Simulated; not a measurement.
# Magnetic state of EuFe2P2 from several starts

Wanted: the moments of EuFe2P2 and the energy of each order that was tried.

Program: an electronic-structure code. Level of theory: PBEsol with U = 6 eV on Eu f; plane-wave spin-polarised DFT, collinear, default PAW files, self-consistent single point. Results are calculated unless marked as measured.

## 1. Starting point

The structure is tetragonal, space group I4/mmm (No. 139). Conventional cell: a = 3.776 Å, b = 3.776 Å, c = 10.802 Å, α = 90.00°, β = 90.00°, γ = 90.00°. Nearest to Eu lie 10 P at 3.13 to 3.77 Å and 8 Fe at 3.30 Å and 4 Eu at 3.78 Å. Fe has 4 P at 2.17 Å and 4 Fe at 2.67 Å and 4 Eu at 3.30 Å nearest. Nearest to P lie 4 Fe at 2.17 Å and 5 Eu at 3.13 to 3.77 Å and 9 P at 3.26 to 3.78 Å. Farther neighbours are not listed.

## 2. Start 1: ferro +++

A self-consistent run from these starting moments shows which magnetic state they lead to.

All moments start parallel, the simplest order.

input.yaml

```yaml
crystal:
  lattice:
    - [-1.8879861626, 1.8879861626, 5.4011464988]
    - [1.8879861626, -1.8879861626, 5.4011464988]
    - [1.8879861626, 1.8879861626, -5.4011464988]
  atoms:
    - { symbol: Eu, position: [0.0, 0.0, 0.0], spin: 7.0 }
    - { symbol: Fe, position: [0.75, 0.25, 0.5], spin: 2.8 }
    - { symbol: Fe, position: [0.25, 0.75, 0.5], spin: 2.8 }
    - { symbol: P, position: [0.65069117, 0.65069117, 0.0] }
    - { symbol: P, position: [0.34930883, 0.34930883, 0.0] }
magnetization:
  spin_polarized: true
kpoints:
  mp_grid: { grid: [14, 14, 14] }
hamiltonian:
  xc: pbesol
  hubbard: { sites: [{ species: Eu, l: f, u_eff: 6.0 }] }
scf:
  occupations: { method: fermi_dirac, width: 0.15 }
  lower_state_search: "off"
checkpoint:
  write: ground.run
  compress: false
  write_wavefunctions: false
  write_every: 100000
```

Command:

```bash
$ dft run input.yaml --threads 4 --pin off --max-ram 8192MiB --backend cpu --events-out ev --progress --plain --runs-dir out
```

Numbers of over 12 decimals in the logs are rounded to 6 here.

The program printed:

```text
basis.fft_grid_basis auto: the FFT boxes are laid along the combinations [[1, 0, 1], [0, 1, 1], [0, 0, 1]] of the cell's own vectors, 3.776, 3.776 and 6.025 Å long. The dense box has 27×27×45 points. Along the cell's own vectors, as sized, it would have 45×45×45, 2.78 times as many. Of the 16 symmetry operations that the crystal satisfies within crystal.symmetry.tolerance (time reversal apart; of a slab, those that k [...]
Eu: projections on atomic orbitals take those of the free atom [Kr 4d10] 4f7 5s2 5p6 5d0 6s2, of charge +0.00 (hamiltonian.pseudopotentials.projection_atoms); the dataset's partial waves leave at most 1.0e-3 of an orbital's norm unspanned inside its sphere
Fe: projections on atomic orbitals take those of the free atom [Ne] 3s2 3p6 3d6 4s2, of charge +0.00 (hamiltonian.pseudopotentials.projection_atoms); the dataset's partial waves leave at most 1.1e-6 of an orbital's norm unspanned inside its sphere
P: projections on atomic orbitals take those of the free atom [Ne] 3s2 3p3, of charge +0.00 (hamiltonian.pseudopotentials.projection_atoms); the dataset's partial waves leave at most 1.0e-7 of an orbital's norm unspanned inside its sphere
band count auto-derived: 44, from the close of a first SCF at 43 (N_el = 59.0; filled up to band 30; 43 by the electrons, moments and atoms)
Engine: dft, aarch64-unknown-linux-gnu
Pseudopotentials: kind: paw
Pseudopotential: Eu, paw, valence charge 17, recommended cutoff 420 eV (normal), Eu.paw
Pseudopotential: Fe, paw, valence charge 16, recommended cutoff 420 eV (normal), Fe.paw
Pseudopotential: P, paw, valence charge 5, recommended cutoff 420 eV (normal), P.paw
Functional definition: PBEsol
  exchange = pbesol_x
  correlation = pbesol_c
Crystal: 5 atoms, lattice volume = 77.009 Å³
Basis set: ecut = 420 eV, 1487 PW (Γ), FFT grids on a1+a3, a2+a3, a3
Bands: 43, of which v1, the nominal top of the filled ones, is band 30 counted from 1 (29 counted from 0)
Symmetry: 16 space group operations
Space group: I4/mmm (ITA 139), of the structure as read, at distance tolerance 4.3e-5 Å
Magnetic group: BNS 139.531 (UNI 1191), of the structure as read, at distance tolerance 4.3e-5 Å
k-points: 244 of 2744
Non-local potential: Eu, projectors of the file, l = 0: 3, l = 1: 2, l = 2: 2, l = 3: 3
Non-local potential: Fe, projectors of the file, l = 0: 3, l = 1: 2, l = 2: 3, l = 3: 1
Non-local potential: P, projectors of the file, l = 0: 2, l = 1: 2, l = 2: 2
PAW form: soft (Blöchl's): semilocal exchange-correlation on the pseudo side does not see the compensation charge
PAW frozen core: Eu, regenerated for the run's functional, and the local potential with it (the file was generated under x = pbe(κ = 0.804, μ = 0.219515), c = pbe(β = 0.066725))
PAW frozen core: Fe, regenerated for the run's functional, and the local potential with it (the file was generated under x = pbe(κ = 0.804, μ = 0.219515), c = pbe(β = 0.066725))
PAW frozen core: P, regenerated for the run's functional, and the local potential with it (the file was generated under x = pbe(κ = 0.804, μ = 0.219515), c = pbe(β = 0.066725))
PAW one-centre angular grid: Eu, 590 points (default); XC on 64 Gauss nodes
PAW one-centre angular grid: Fe, 590 points (default); XC on 64 Gauss nodes
PAW one-centre angular grid: P, 110 points (default); XC on 64 Gauss nodes
Initial density: superposition of atomic densities (chi_scale 0.1, normalization cell)
Starting moments: Σ|m| = 12.6 μB on 3 of 5 sites
Initial wavefunctions: pseudopotential atomic-orbital guess
Functional: x = pbesol(κ = 0.804, μ = 0.123457), c = pbesol(β = 0.046)
SCF iter   1: F=—  HF=-19044.258028 eV  |F-HF|=—  |Δ(HF+E_count)|=         —  Δρ=2.34e-1 (↑2.34e-1 ↓1.99e-1)  dr2=7.00e0  dr2_m=3.24e1  M=9.939 μB ∫|m|=10.312 μB  β_m=0.30  ethr=3.10e-3  ⟨swp⟩=6.5  Hψ=84345  notcnv=0  defer=8
preconditioner: auto → Kerker (q_TF=auto, 2.610 Å⁻¹)  [metal: Δε(μ)=0.001 eV  Ē_g=10.449 eV  σ=0.150 eV  W_gap=0.00  n_scr=24 (ndim 8)  ℏωp=27.1 eV  f_vac=0.000  D(μ)=4.42/eV (n_scr^D=32)]
spin=Collinear: Kerker preconditioning applied to the charge; magnetization (m = ρ↑ − ρ↓) channel mixes plain (no charge-response kernel on spin).
SCF iter   2: F=—  HF=-19045.236753 eV  |F-HF|=—  |Δ(HF+E_count)|=   9.79e-1  Δρ=1.69e-1 (↑1.69e-1 ↓1.35e-1)  dr2=2.34e0  dr2_m=1.61e1  M=9.694 μB ∫|m|=10.079 μB  β_m=0.30  ethr=3.10e-3  ⟨swp⟩=2.9  Hψ=39196  notcnv=0  defer=1375
SCF iter   3: F=—  HF=-19045.749591 eV  |F-HF|=—  |Δ(HF+E_count)|=   5.13e-1  Δρ=1.08e-1 (↑1.08e-1 ↓1.08e-1)  dr2=1.88e0  dr2_m=8.16e0  M=9.162 μB ∫|m|=9.582 μB  β_m=0.30  ethr=3.10e-3  ⟨swp⟩=3.5  Hψ=41312  notcnv=0  defer=1684
SCF iter   4: F=—  HF=-19045.941852 eV  |F-HF|=—  |Δ(HF+E_count)|=   1.92e-1  Δρ=8.01e-2 (↑7.89e-2 ↓8.01e-2)  dr2=2.77e-1  dr2_m=4.43e0  M=8.910 μB ∫|m|=9.331 μB  β_m=0.30  ethr=3.10e-3  ⟨swp⟩=2.4  Hψ=27829  notcnv=0  defer=1663
SCF iter   5: F=—  HF=-19046.185518 eV  |F-HF|=—  |Δ(HF+E_count)|=   2.44e-1  Δρ=6.44e-2 (↑6.43e-2 ↓6.44e-2)  dr2=3.59e-2  dr2_m=2.92e0  M=8.676 μB ∫|m|=9.100 μB  β_m=0.30  ethr=4.70e-4  ⟨swp⟩=2.5  Hψ=33269  notcnv=0  defer=1667
SCF iter   6: F=—  HF=-19046.369684 eV  |F-HF|=—  |Δ(HF+E_count)|=   1.84e-1  Δρ=5.21e-2 (↑4.93e-2 ↓5.21e-2)  dr2=2.35e-2  dr2_m=1.81e0  M=8.380 μB ∫|m|=8.798 μB  β_m=0.30  ethr=6.08e-5  ⟨swp⟩=2.4  Hψ=36371  notcnv=0  defer=1631
SCF iter   7: F=—  HF=-19046.498264 eV  |F-HF|=—  |Δ(HF+E_count)|=   1.29e-1  Δρ=4.25e-2 (↑4.19e-2 ↓4.25e-2)  dr2=3.10e-3  dr2_m=1.26e0  M=8.163 μB ∫|m|=8.566 μB  β_m=0.30  ethr=3.99e-5  ⟨swp⟩=2.1  Hψ=32858  notcnv=0  defer=1630
SCF iter   8: F=—  HF=-19046.595371 eV  |F-HF|=—  |Δ(HF+E_count)|=   9.71e-2  Δρ=3.63e-2 (↑3.61e-2 ↓3.63e-2)  dr2=5.71e-3  dr2_m=9.22e-1  M=7.967 μB ∫|m|=8.349 μB  β_m=0.30  ethr=5.25e-6  ⟨swp⟩=2.2  Hψ=33696  notcnv=0  defer=1631
SCF iter   9: F=—  HF=-19046.667483 eV  |F-HF|=—  |Δ(HF+E_count)|=   7.21e-2  Δρ=3.05e-2 (↑3.05e-2 ↓2.91e-2)  dr2=8.05e-3  dr2_m=6.28e-1  M=7.842 μB ∫|m|=8.196 μB  β_m=0.30  ethr=5.25e-6  ⟨swp⟩=2.0  Hψ=36941  notcnv=0  defer=1626
SCF iter  10: F=—  HF=-19046.717144 eV  |F-HF|=—  |Δ(HF+E_count)|=   4.97e-2  Δρ=2.60e-2 (↑2.59e-2 ↓2.60e-2)  dr2=5.74e-4  dr2_m=4.76e-1  M=7.704 μB ∫|m|=8.034 μB  β_m=0.30  ethr=5.25e-6  ⟨swp⟩=2.5  Hψ=35206  notcnv=0  defer=1623
[...]
spin-set hold released at iteration 12 (site moments contracting): the magnetisation degrees of freedom join the quasi-Newton model from the next iteration; the mixer history was flushed
[...]
SCF iter  16: F=—  HF=-19046.872099 eV  |F-HF|=—  |Δ(HF+E_count)|=   7.80e-4  Δρ=1.14e-3 (↑6.63e-4 ↓1.14e-3)  dr2=2.62e-4  dr2_m=5.54e-4  M=6.998 μB ∫|m|=7.227 μB  β_m=0.80  ethr=7.62e-7  ⟨swp⟩=2.1  Hψ=31320  notcnv=0  defer=1607
SCF iter  17: F=—  HF=-19046.872507 eV  |F-HF|=—  |Δ(HF+E_count)|=   4.08e-4  Δρ=8.19e-4 (↑8.19e-4 ↓2.19e-4)  dr2=3.36e-4  dr2_m=1.66e-4  M=6.977 μB ∫|m|=7.248 μB  β_m=0.63  ethr=4.44e-7  ⟨swp⟩=2.1  Hψ=31528  notcnv=0  defer=1607
SCF iter  18: F=—  HF=-19046.872379 eV  |F-HF|=—  |Δ(HF+E_count)|=   1.28e-4  Δρ=1.17e-4 (↑1.17e-4 ↓8.35e-5)  dr2=4.25e-6  dr2_m=6.49e-6  M=6.976 μB ∫|m|=7.255 μB  β_m=0.82  ethr=4.44e-7  ⟨swp⟩=2.0  Hψ=27615  notcnv=0  defer=1607
SCF iter  19: F=—  HF=-19046.872381 eV  |F-HF|=—  |Δ(HF+E_count)|=   1.98e-6  Δρ=4.41e-5 (↑1.08e-5 ↓4.41e-5)  dr2=1.10e-6  dr2_m=2.94e-7  M=6.975 μB ∫|m|=7.257 μB  β_m=0.78  ethr=7.20e-9  ⟨swp⟩=2.1  Hψ=32500  notcnv=0  defer=1607
SCF iter  20: F=—  HF=-19046.872381 eV  |F-HF|=—  |Δ(HF+E_count)|=   1.21e-9  Δρ=1.49e-5 (↑1.47e-5 ↓1.49e-5)  dr2=8.36e-7  dr2_m=1.14e-8  M=6.975 μB ∫|m|=7.257 μB  β_m=0.89  ethr=1.86e-9  ⟨swp⟩=2.5  Hψ=30869  notcnv=0  defer=1607
SCF iter  21: F=-19046.872381 eV  HF=-19046.872381 eV  |F-HF|=3.81e-8  |Δ(HF+E_count)|=   6.47e-8  Δρ=3.02e-6 (↑3.02e-6 ↓2.57e-6)  dr2=3.93e-8  dr2_m=3.04e-10  M=6.975 μB ∫|m|=7.257 μB  ethr=1.69e-10  ⟨swp⟩=9.1  Hψ=87476  notcnv=0
SCF 1, on 43 bands, converged in 21 iterations: F = -19046.872381 eV; the run's SCF on all bands comes behind
  greatest PAW one-centre occupation: 1.001 electrons in one spin orbital (limit 2), on the Fe atom at site 2 (counted from 0), in its partial waves of l = 1
The result of the SCF on 43 bands, without forces or a stress, told ahead of the SCF on all bands, whose result is the run's:
SCF converged after 21 iterations
Magnetization: 6.9748 μB (32.9874 up, 26.0126 down)
Absolute magnetization: 7.2574 μB (∫|ρ↑−ρ↓|, with the PAW one-centre terms)
Spin contamination: 0.2317 ħ² per cell (⟨S²⟩ above its minimum at these occupations)
Per-site moments (μB) at R_I (Å): [(6.874555, 1.289928), (-0.043233, 0.895734), (-0.043233, 0.895734), (-0.018570, 0.895734), (-0.018570, 0.895734)]
Free energy (F): -19046.872381 eV
Harris-Foulkes:  -19046.872381 eV  (|F-HF|=3.81e-8)
Internal energy: -19046.662300 eV  (E = F + TS)
E sigma→0 (E₀):  -19046.767340 eV
Entropy (-TS):   -0.210081 eV (-42.016 meV/atom)
Fermi energy:    14.534046 eV
--- Per-component energies (eV) ---
  E_band       = -430.396221
  E_kinetic    = 1219.753042
  E_local      = -7815.378100  (includes V_loc(G=0)·N_el)
  E_nonlocal   = 976.503599
  E_hartree    = 3339.883497
  E_xc         = -540.852157
  E_vxc        = -638.129578  (∫ρ·V_xc dr)
  E_hubbard    = 0.266580  (on-site DFT+U / exact-exchange correction)
  E_vhub       = -20.303870  (the Hubbard potential's part of the band-sum identity)
  E_paw        = -10064.321115  (= ΣΔE_a)
  E_vpaw       = -832.596678  (= ΣTr[D̂ρ^β])
  E_aug_tail   = 0.001791  (compensation charges beyond the density's cutoff)
  E_ewald      = -6163.556862
  E_core_change = 1.037427  (= ΣΔE_core)
  E_smearing   = -0.210081  (= −TS)
  E_closure    = 0.000000  (closes the sum)
  Σ components = -19046.872381   (vs F -19046.872381, Δ=0.00e0)
--- Band table (eV; the first three rows and the last of 488) ---
  k-point 0 ↑: bands = [... 26 lower, 12.8559, 12.8559, 13.6855, 13.9356, 14.0581, 14.3057, 14.3057, 14.6590, ... 9 higher]
  k-point 1 ↑: bands = [... 26 lower, 12.8338, 12.8378, 13.7505, 13.8394, 14.0018, 14.2134, 14.2535, 14.6782, ... 9 higher]
  k-point 2 ↑: bands = [... 26 lower, 12.7931, 12.8330, 13.6804, 13.8536, 13.8717, 13.9804, 14.0735, 14.7263, ... 9 higher]
  k-point 243 ↓: bands = [... 26 lower, 15.0912, 15.5059, 16.4132, 17.7063, 17.7063, 18.7844, 19.8459, 20.1890, ... 9 higher]
Bands: 44, of which v1, the nominal top of the filled ones, is band 30 counted from 1 (29 counted from 0)
Initial density: handed on by an earlier stage of this run
Starting moments: Σ|m| = 12.6 μB on 3 of 5 sites; this step starts from the density that it was given
iter 1 solved again at ethr=7.75e-7 eV; its pass at ethr=3.10e-3 eV (dr2=4.57e-4 eV) is discarded
SCF iter   1: F=—  HF=-19046.872381 eV  |F-HF|=—  |Δ(HF+E_count)|=         —  Δρ=3.79e-6 (↑3.79e-6 ↓3.04e-6)  dr2=4.51e-8  dr2_m=4.03e-10  M=6.975 μB ∫|m|=7.257 μB  β_m=0.30  ethr=7.75e-7  ⟨swp⟩=3.5  Hψ=152213  notcnv=0
eigensolver tolerance schedule: the retry pair's looser diagonalisation over-reported the residual by 10143.33 of it (diagonalisation noise at an unbounded share of the residual, at the tolerance the schedule requests for it); recorded, not acted on — ethr = c·dr2/N_el stays at c = 1.0e-1
preconditioner: auto → Kerker (q_TF=auto, 2.610 Å⁻¹)  [metal: Δε(μ)=0.005 eV  Ē_g=10.705 eV  σ=0.150 eV  W_gap=0.01  n_scr=24 (ndim 8)  ℏωp=27.1 eV  f_vac=0.000  D(μ)=2.68/eV (n_scr^D=24)]
spin=Collinear: Kerker preconditioning applied to the charge; magnetization (m = ρ↑ − ρ↓) channel mixes plain (no charge-response kernel on spin).
SCF iter   2: F=—  HF=-19046.872381 eV  |F-HF|=—  |Δ(HF+E_count)|=   4.55e-7  Δρ=3.30e-6 (↑2.92e-6 ↓3.30e-6)  dr2=2.65e-8  dr2_m=2.50e-10  M=6.975 μB ∫|m|=7.257 μB  β_m=0.25  ethr=7.64e-11  ⟨swp⟩=8.5  Hψ=96615  notcnv=0
SCF iter   3: F=-19046.872381 eV  HF=-19046.872381 eV  |F-HF|=4.42e-9  |Δ(HF+E_count)|=   1.83e-9  Δρ=1.42e-6 (↑9.51e-7 ↓1.42e-6)  dr2=8.54e-9  dr2_m=1.52e-10  M=6.975 μB ∫|m|=7.257 μB  ethr=4.50e-11  ⟨swp⟩=1.3  Hψ=46235  notcnv=0
SCF 2 converged in 3 iterations: F = -19046.872381 eV  dr2 = 8.54e-9
SCF converged after 24 iterations (21 of them on 43 bands)
Magnetization: 6.9748 μB (32.9874 up, 26.0126 down)
Absolute magnetization: 7.2574 μB (∫|ρ↑−ρ↓|, with the PAW one-centre terms)
Spin contamination: 0.2317 ħ² per cell (⟨S²⟩ above its minimum at these occupations)
Per-site moments (μB) at R_I (Å): [(6.874565, 1.289928), (-0.043232, 0.895734), (-0.043232, 0.895734), (-0.018570, 0.895734), (-0.018570, 0.895734)]
Free energy (F): -19046.872381 eV
Harris-Foulkes:  -19046.872381 eV  (|F-HF|=4.42e-9)
Internal energy: -19046.662296 eV  (E = F + TS)
E sigma→0 (E₀):  -19046.767338 eV
Entropy (-TS):   -0.210085 eV (-42.017 meV/atom)
Fermi energy:    14.534076 eV
--- Per-component energies (eV) ---
  E_band       = -430.395148
  E_kinetic    = 1219.752988
  E_local      = -7815.363192  (includes V_loc(G=0)·N_el)
  E_nonlocal   = 976.501108
  E_hartree    = 3339.870403
  E_xc         = -540.852586
  E_vxc        = -638.130126  (∫ρ·V_xc dr)
  E_hubbard    = 0.266564  (on-site DFT+U / exact-exchange correction)
  E_vhub       = -20.303889  (the Hubbard potential's part of the band-sum identity)
  E_paw        = -10064.319937  (= ΣΔE_a)
  E_vpaw       = -832.595149  (= ΣTr[D̂ρ^β])
  E_aug_tail   = 0.001791  (compensation charges beyond the density's cutoff)
  E_ewald      = -6163.556862
  E_core_change = 1.037427  (= ΣΔE_core)
  E_smearing   = -0.210085  (= −TS)
  E_closure    = 0.000000  (closes the sum)
  Σ components = -19046.872381   (vs F -19046.872381, Δ=0.00e0)
--- Band table (eV; the first three rows and the last of 488) ---
  k-point 0 ↑: bands = [... 26 lower, 12.8558, 12.8558, 13.6856, 13.9357, 14.0581, 14.3057, 14.3057, 14.6590, ... 10 higher]
  k-point 1 ↑: bands = [... 26 lower, 12.8337, 12.8377, 13.7505, 13.8395, 14.0018, 14.2134, 14.2536, 14.6782, ... 10 higher]
  k-point 2 ↑: bands = [... 26 lower, 12.7930, 12.8329, 13.6805, 13.8536, 13.8717, 13.9805, 14.0735, 14.7263, ... 10 higher]
  k-point 243 ↓: bands = [... 26 lower, 15.0913, 15.5059, 16.4132, 17.7063, 17.7063, 18.7844, 19.8459, 20.1890, ... 10 higher]
Occupation matrices written to <dir>
```

Wall time 71 s (4 threads of Arm Neoverse V1, shared host); peak memory 1.5 GiB; 4.4 min of CPU time.

The column dr2 measures how far the density is from self-consistency, as an energy; F and HF (Harris–Foulkes) agree once it is small.

Site moment by atom:

| atom | site moment (μB) |
| --- | --- |
| Eu1 | 6.87 |
| Fe2 | -0.04 |
| Fe3 | -0.04 |
| P4 | -0.02 |
| P5 | -0.02 |

The run ends ferromagnetic, with moments up to 6.87 μB; some typed moments fell under 0.15 μB.

(Continued in part 2 of 2.)

[Logs and program files are shortened in this print: banners, set-up blocks, solver, clock and traceback lines can be left out without a mark of their own.]

[Logs are printed without paths, hosts, clocks, repeated set-up lines and the standing remarks that a program may print on its own settings, such as how far it seeks lower states.]

[Hosts, paths, dates, database ids (printed as entryN), source tags and the programs' standing remarks are cut or masked in the printed files.]

[Where a cell is said to come from a database of computed structures, the database is the Materials Project.]
